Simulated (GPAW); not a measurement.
# RbScS2: optical spectrum from first principles

Wanted: where RbScS2 starts to absorb, how strongly, and its refractive index.

Method: DFT, PBE, plane-wave PAW (GPAW data sets), scalar-relativistic, RPA, optical limit, in GPAW 26.7.0.

Report form: the programs' logs are mostly left out.

### Step 1. Starting point

The structure is trigonal, space group R-3m (No. 166). The conventional cell has a = 3.830 Å, b = 3.830 Å, c = 22.656 Å, α = 90.00°, β = 90.00°, γ = 120.00°. Nearest to Rb lie 6 S at 3.25 Å. Nearest to Sc lie 6 S at 2.61 Å. Nearest to S lie 3 Sc at 2.61 Å and 3 Rb at 3.25 Å. Farther neighbours and most contacts between anions are not listed.

As a file:

```cif
data_structure
_symmetry_space_group_name_H-M 'P 1'
_symmetry_Int_Tables_number 1
_cell_length_a 7.8691
_cell_length_b 7.8691
_cell_length_c 7.8691
_cell_angle_alpha 28.169
_cell_angle_beta 28.169
_cell_angle_gamma 28.169
_cell_volume 95.93
loop_
_atom_site_label
_atom_site_type_symbol
_atom_site_fract_x
_atom_site_fract_y
_atom_site_fract_z
_atom_site_occupancy
Rb1 Rb 0.00000 0.00000 0.00000 1
Sc2 Sc 0.50000 0.50000 0.50000 1
S3 S 0.77189 0.77189 0.77189 1
S4 S 0.22811 0.22811 0.22811 1
```

### Step 2. Ground state

The self-consistent density comes first; it also tells whether there is a gap, which decides the occupations and the need for a Drude term.

This step: DFT, PBE, plane-wave PAW (GPAW data sets), scalar-relativistic, ground state (GPAW 26.7.0).

Contents of gs.py:

```python
from ase import Atoms
from ase.dft.bandgap import bandgap
from gpaw import GPAW, PW, FermiDirac

atoms = Atoms(['Rb', 'Sc', 'S', 'S'],
              cell=[[1.914950000000, 1.105596898000, 7.552000000000],
                    [-1.914950000000, 1.105596898000, 7.552000000000],
                    [0.000000000000, -2.211193796000, 7.552000000000]],
              scaled_positions=[[0.000000000000, 0.000000000000, 0.000000000000],
                                [0.500000000000, 0.500000000000, 0.500000000000],
                                [0.771890000000, 0.771890000000, 0.771890000000],
                                [0.228110000000, 0.228110000000, 0.228110000000]],
              pbc=[True, True, True])
atoms.calc = GPAW(mode=PW(500), xc='PBE', kpts={'size': (7, 7, 7), 'gamma': True},
                  occupations=FermiDirac(0.05), maxiter=150, txt='gs.txt')
print('energy (eV)', atoms.get_potential_energy())
print('Fermi level (eV)', atoms.calc.get_fermi_level())
print('valence electrons', atoms.calc.get_number_of_electrons())
print('gap (eV)', bandgap(atoms.calc, output=None)[0])
print('direct gap (eV)', bandgap(atoms.calc, direct=True, output=None)[0])
atoms.calc.write('gs.gpw')
```

Launch:

```
$ OMP_NUM_THREADS=1 python gs.py
```

Elapsed: 2.9 min, on 1 thread of Arm Neoverse V1, shared host; peak memory 0.31 GiB.

Numbers from this step:

- energy: -20.67 eV
- Fermi energy: 5.408 eV
- gap on the k-mesh: 1.779 eV
- direct gap on the mesh: 2.485 eV
- electrons: 32

There is a gap, 1.78 eV on this mesh (points off the mesh can give less), so no carriers' term is needed.

### Step 3. Ground state

The cell differs from the one that the last finished run ended in (a 7.869 → 7.708 Å, b 7.869 → 7.708 Å, c 7.869 → 7.708 Å).

Edit gs.py of step 2 so:

```diff
@@ -5,5 +5,5 @@
 atoms = Atoms(['Rb', 'Sc', 'S', 'S'],
-              cell=[[1.914950000000, 1.105596898000, 7.552000000000],
-                    [-1.914950000000, 1.105596898000, 7.552000000000],
-                    [0.000000000000, -2.211193796000, 7.552000000000]],
+              cell=[[1.875858418900, 1.083027363100, 7.397834293000],
+                    [-1.875858418900, 1.083027363100, 7.397834293000],
+                    [0.000000000000, -2.166054726200, 7.397834293000]],
               scaled_positions=[[0.000000000000, 0.000000000000, 0.000000000000],
```

Launch:

```
$ OMP_NUM_THREADS=1 python gs.py
```

Wall time 2.4 min (1 thread); peak memory 0.29 GiB.

Numbers from this step:

| Property | Result |
| --- | --- |
| energy | -20.54 eV |
| Fermi energy | 5.970 eV |
| gap on the k-mesh | 1.701 eV |
| direct gap on the mesh | 2.526 eV |

There is a gap, 1.70 eV on this mesh (points off the mesh can give less), so no carriers' term is needed.

### Step 4. Bands for the response

At the fixed density, many empty bands are solved on the mesh of the response, since the spectrum sums over them.

This step: DFT, PBE, plane-wave PAW (GPAW data sets), scalar-relativistic, bands at fixed density (GPAW 26.7.0).

Contents of nscf.py:

```python
from ase.dft.bandgap import bandgap
from gpaw import GPAW, FermiDirac

calc = GPAW('gs.gpw').fixed_density(kpts={'size': (9, 9, 9), 'gamma': True}, nbands=63, convergence={'bands': 57},
                                    occupations=FermiDirac(0.001), txt='nscf.txt')
print('gap (eV)', bandgap(calc, output=None)[0])
print('direct gap (eV)', bandgap(calc, direct=True, output=None)[0])
print('top band over the Fermi level (eV)', min(calc.get_eigenvalues(kpt=k)[56] for k in range(len(calc.get_ibz_k_points()))) - calc.get_fermi_level())
calc.write('full.gpw', mode='all')
```

Launch:

```
$ OMP_NUM_THREADS=1 python nscf.py
```

Run time: 14 min. Hardware: 1 thread; peak memory 0.49 GiB.

Read-outs, printed or worked out from the files:

```
gap on the k-mesh : 1.683 eV
```

### Step 5. Spectrum

The spectrum is a sum over vertical transitions between filled and empty bands at the fixed density, so many empty bands are needed.

This step: DFT, PBE, plane-wave PAW (GPAW data sets), scalar-relativistic, RPA, optical limit (GPAW 26.7.0).

Contents of df.py:

```python
from gpaw.response.df import DielectricFunction

df = DielectricFunction('full.gpw', frequencies={'type': 'nonlinear', 'domega0': 0.03, 'omega2': 8},
                        ecut=50,
                        eta=0.15,
                        nbands=57,
                        txt='df.txt')
for direction in ['x', 'z']:
    df.get_dielectric_function(xc='RPA', direction=direction, filename=f'df_{direction}.csv')
```

Launch:

```
$ OMP_NUM_THREADS=1 python df.py
```

Elapsed: 2.8 min, on 1 thread; peak memory 0.45 GiB.

Numbers from this step:

* electronic dielectric constant ε∞, mean over x, y and z (by symmetry where fewer were run): 5.328
* main peak of Im epsilon, first axis: 5.131 eV

Values under the direct gap are tails of Lorentzian lines. The Im ε by photon energy; read off at these points:

```
photon energy (eV)   E ∥ x    E ∥ z
             0.000       0        0
             0.250  0.0188  0.00687
             0.500  0.0388   0.0141
             0.750  0.0616   0.0219
             1.000  0.0893   0.0310
             1.250   0.126   0.0421
             1.500   0.177   0.0565
             1.750   0.258   0.0772
             2.000   0.408    0.111
             2.250   0.766    0.183
             2.500    2.09    0.428
             2.750    5.11    0.877
             3.000    5.98     1.36
             3.250    5.26     1.84
             3.500    4.57     1.16
             3.750    4.05     1.33
             4.000    3.52     1.56
             4.250    3.84     1.59
             4.500    4.53     1.94
             4.750    5.88     2.12
             5.000    6.07     2.12
             5.125    6.18     2.25
             5.250    5.86     2.47
             5.500    5.22     2.74
             5.750    5.90     2.94
             5.816    5.95     2.98
             6.000    5.66     3.44
             6.250    5.51     3.70
             6.500    4.82     3.80
             6.750    3.41     3.77
             7.000    2.58     3.73
             7.250    2.41     3.72
             7.500    3.22     4.31
             7.750    3.89     5.09
             7.847    3.93     5.41
             8.000    3.73     5.85
             8.250    3.30     7.19
             8.454    2.72     8.43
             8.500    2.61     8.21
             8.750    2.37     5.85
             9.000    2.58     4.04
             9.250    2.34     3.45
             9.500    2.21     3.06
             9.750    2.09     2.44
            10.000    2.08     2.15
            10.250    2.10     1.93
            10.500    1.79     1.90
            10.750    1.59     2.04
            11.000    1.60     2.03
            11.250    1.55     1.87
            11.500    1.52     1.92
            11.750    1.57     1.91
            12.000    1.60     1.71
            12.250    1.56     1.63
            12.500    1.61     1.59
            12.750    1.53     1.46
            13.000    1.46     1.55
            13.250    1.42     1.57
            13.500    1.52     1.63
            13.750    1.43     1.56
```

The Re ε by photon energy:

```
photon energy (eV)    E ∥ x   E ∥ z
               0.0     5.85    4.28
               0.5     5.91    4.31
               1.0     6.12    4.38
               1.5     6.54    4.52
               2.0     7.41    4.78
               2.5     9.51    5.32
               3.0     6.54    5.45
               3.5     4.37    4.55
               4.0     4.51    4.83
               4.5     5.55    5.06
               5.0     3.75    4.93
               5.5     2.78    4.94
               6.0     1.31    4.84
               6.5   -0.389    4.13
               7.0    0.261    3.91
               7.5     1.69    4.34
               8.0    0.407    3.82
               8.5  -0.0230   0.222
               9.0    0.397   -1.50
               9.5    0.294  -0.900
              10.0    0.439  -0.409
              10.5    0.162   0.193
              11.0    0.462   0.248
              11.5    0.603   0.402
              12.0    0.600   0.222
              12.5    0.576   0.349
              13.0    0.553   0.582
              13.5    0.590   0.579
```

Values under the direct gap are tails of Lorentzian lines. The loss function −Im 1/ε at q → 0 by energy loss; read off at these points:

```
energy loss (eV)    E ∥ x    E ∥ z
           0.000        0        0
           0.250   5.5e-4   3.7e-4
           0.500  0.00111   7.6e-4
           0.750  0.00171  0.00117
           1.000  0.00238  0.00162
           1.250  0.00317  0.00213
           1.500  0.00414  0.00277
           1.750  0.00543  0.00360
           2.000  0.00741  0.00487
           2.250   0.0112  0.00733
           2.500   0.0221   0.0150
           2.750   0.0464   0.0294
           3.000   0.0762   0.0430
           3.250    0.101   0.0739
           3.500    0.114   0.0528
           3.750    0.115   0.0508
           4.000    0.107   0.0607
           4.250   0.0897   0.0579
           4.500   0.0883   0.0661
           4.750    0.101   0.0767
           5.000    0.119   0.0737
           5.250    0.143   0.0778
           5.500    0.149   0.0861
           5.750    0.147   0.0925
           6.000    0.168   0.0976
           6.250    0.177    0.111
           6.500    0.206    0.121
           6.750    0.290    0.132
           7.000    0.384    0.128
           7.097    0.396    0.130
           7.250    0.325    0.124
           7.500    0.244    0.115
           7.750    0.234    0.117
           8.000    0.265    0.120
           8.250    0.303    0.115
           8.500    0.383    0.121
           8.750    0.413    0.157
           9.000    0.379    0.218
           9.250    0.424    0.269
           9.500    0.444    0.301
           9.750    0.467    0.370
          10.000    0.461    0.449
          10.250    0.472    0.515
          10.500    0.554    0.520
          10.750    0.602    0.482
          11.000    0.578    0.485
          11.250    0.587    0.526
          11.500    0.568    0.498
          11.750    0.547    0.517
          12.000    0.549    0.576
          12.250    0.551    0.588
          12.500    0.551    0.601
          12.750    0.590    0.628
          13.000    0.601    0.567
          13.250    0.593    0.557
          13.500    0.570    0.544
          13.750    0.632    0.561
```

Refractive index n and extinction k against photon energy:

```
photon energy (eV)  n, E ∥ x  k, E ∥ x  n, E ∥ z  k, E ∥ z
               0.0      2.42         0      2.07         0
               0.5      2.43   0.00798      2.08   0.00339
               1.0      2.47    0.0181      2.09   0.00741
               1.5      2.56    0.0346      2.13    0.0133
               2.0      2.72    0.0749      2.19    0.0255
               2.5      3.10     0.337      2.31    0.0926
               3.0      2.77      1.08      2.35     0.288
               3.5      2.31     0.989      2.15     0.271
               4.0      2.26     0.779      2.22     0.351
               4.5      2.52     0.898      2.29     0.424
               5.0      2.33      1.30      2.27     0.468
               5.5      2.09      1.25      2.30     0.597
               6.0      1.89      1.50      2.32     0.740
               6.5      1.49      1.62      2.21     0.861
               7.0      1.19      1.08      2.16     0.864
               7.5      1.63     0.987      2.29     0.942
               8.0      1.44      1.29      2.32      1.26
               8.5      1.14      1.15      2.05      2.00
               9.0      1.23      1.05      1.19      1.70
               9.5      1.12     0.985      1.07      1.43
              10.0      1.13     0.918     0.943      1.14
              10.5     0.990     0.905      1.03     0.928
              11.0      1.03     0.774      1.07     0.948
              11.5      1.06     0.719      1.09     0.884
              12.0      1.07     0.743     0.986     0.866
              12.5      1.07     0.752     0.994     0.799
              13.0      1.03     0.709      1.06     0.732
              13.5      1.05     0.723      1.08     0.760
```

The reflectivity at normal incidence by photon energy; read off at these points:

```
photon energy (eV)  E ∥ x (%)  E ∥ z (%)
             0.000       17.2       12.1
             0.250       17.3       12.2
             0.500       17.4       12.2
             0.750       17.6       12.3
             1.000       18.0       12.5
             1.250       18.5       12.7
             1.500       19.2       13.0
             1.750       20.1       13.4
             2.000       21.4       13.9
             2.250       23.5       14.6
             2.500       26.8       15.7
             2.750       29.4       16.2
             3.000       28.0       16.9
             3.250       25.0       15.4
             3.500       22.6       14.0
             3.750       20.9       15.4
             4.000       19.6       15.4
             4.250       21.6       15.9
             4.500       23.6       16.7
             4.750       26.7       16.5
             5.000       27.1       16.8
             5.173       27.8       17.5
             5.250       27.2       17.9
             5.500       24.8       18.2
             5.750       27.6       18.4
             6.000       28.7       19.8
             6.250       29.3       20.0
             6.500       32.4       19.9
             6.750       28.5       19.5
             7.000       20.1       19.5
             7.250       13.7       19.6
             7.500       17.4       21.7
             7.750       21.9       24.1
             8.000       24.5       26.4
             8.250       24.9       30.6
             8.330       25.2       32.9
             8.500       22.7       38.4
             8.704       19.1       41.5
             8.750       18.4       41.4
             9.000       19.1       38.2
             9.153       19.9       34.6
             9.250       19.2       33.4
             9.500       18.0       32.4
             9.750       17.1       31.0
            10.000       16.0       25.7
            10.250       18.0       21.2
            10.500       17.1       17.3
            10.750       14.1       17.2
            11.000       12.7       17.4
            11.250       12.1       16.7
            11.500       11.0       15.4
            11.750       11.0       17.0
            12.000       11.5       16.0
            12.250       11.0       14.2
            12.500       11.8       13.8
            12.750       11.8       12.0
            13.000       10.9       11.3
            13.250       10.1       11.4
            13.500       11.1       11.9
            13.750       11.5       11.4
```

At chosen wavelengths:

```
wavelength (nm)   n x    k x  R (%) x   1/α x   n z    k z  R (%) z   1/α z
           1550  2.45  0.014     17.7  9.1 µm  2.08  0.006     12.4   22 µm
           1064  2.50  0.022     18.3  3.8 µm  2.10  0.009     12.6  9.4 µm
            800  2.57  0.037     19.3  1.7 µm  2.13  0.014     13.0  4.5 µm
            532  2.94  0.171     24.4  247 nm  2.26  0.051     14.9  835 nm
            450  3.13  0.826     29.4   43 nm  2.33  0.190     16.2  189 nm
            308  2.27  0.765     19.5   32 nm  2.22  0.348     15.4   70 nm
            248  2.33  1.300     27.1   15 nm  2.27  0.468     16.8   42 nm
```

Below the direct gap, k and the depth come from the tails of the Lorentzian lines, not from transitions.

Rows near the edge hang on the gap, which this functional as a rule makes too small, and phonon-assisted absorption is left out.

At 1064 nm the birefringence n(z) − n(x) is -0.394: the crystal is uniaxial negative at this level.

### Step 6. Results

```yaml
electronic_dielectric_constant_eps_infinity_mean_over_x_y_and_z_by_symmetry_where_fewer_were_run_rpa: 5.33
main_peak_of_im_epsilon_first_axis: 5.13 eV
```

In words: At this level (PBE, RPA) RbScS2 has a mean ε∞ = 5.33 and n = 2.45 at 1550 nm (E ∥ x), and Im ε peaks at 5.1 eV (E ∥ x). On the mesh the gap is 1.68 eV and the least direct gap 2.53 eV, so on this mesh the band edges lie at different points. Local fields change the static value along x from 6.60 to 5.85 (-11 %). Distinct maxima of Im ε, read by a parabola through the highest points, lie at 3.01 eV (6.0), 5.13 eV (6.2), 5.84 eV (6.0) and 7.82 eV (3.9) for E ∥ x. The static values by axis are 5.85 (x), 4.28 (z). At 1064 nm the birefringence n(z) − n(x) is -0.394: the crystal is uniaxial negative at this level. Excitons and phonon-assisted transitions are missing; PBE gaps are as a rule too small, which pulls the onset down and ε∞ up. The sum runs over mesh points, so small or evenly spaced maxima can still be ripples of the mesh. The atoms keep their fractional positions in the strained cell; they aren't relaxed. In this version of GPAW the matrix elements of the optical limit are incomplete, which can lower ε − 1 by up to a tenth where first-row anions or d states rule, and shift it by more in d metals. Besides steps told in other documents, this task had 4 steps that ran out of time; those not told in a step above aren't shown.

[Machine, clock and banner lines and Python warnings are left out of the logs.]

[Logs are printed without paths, hosts, clocks, repeated set-up lines and the standing remarks that a program may print on its own settings, such as how far it seeks lower states.]

[Hosts, paths, dates, database ids (printed as entryN), source tags and the programs' standing remarks are cut or masked in the printed files.]
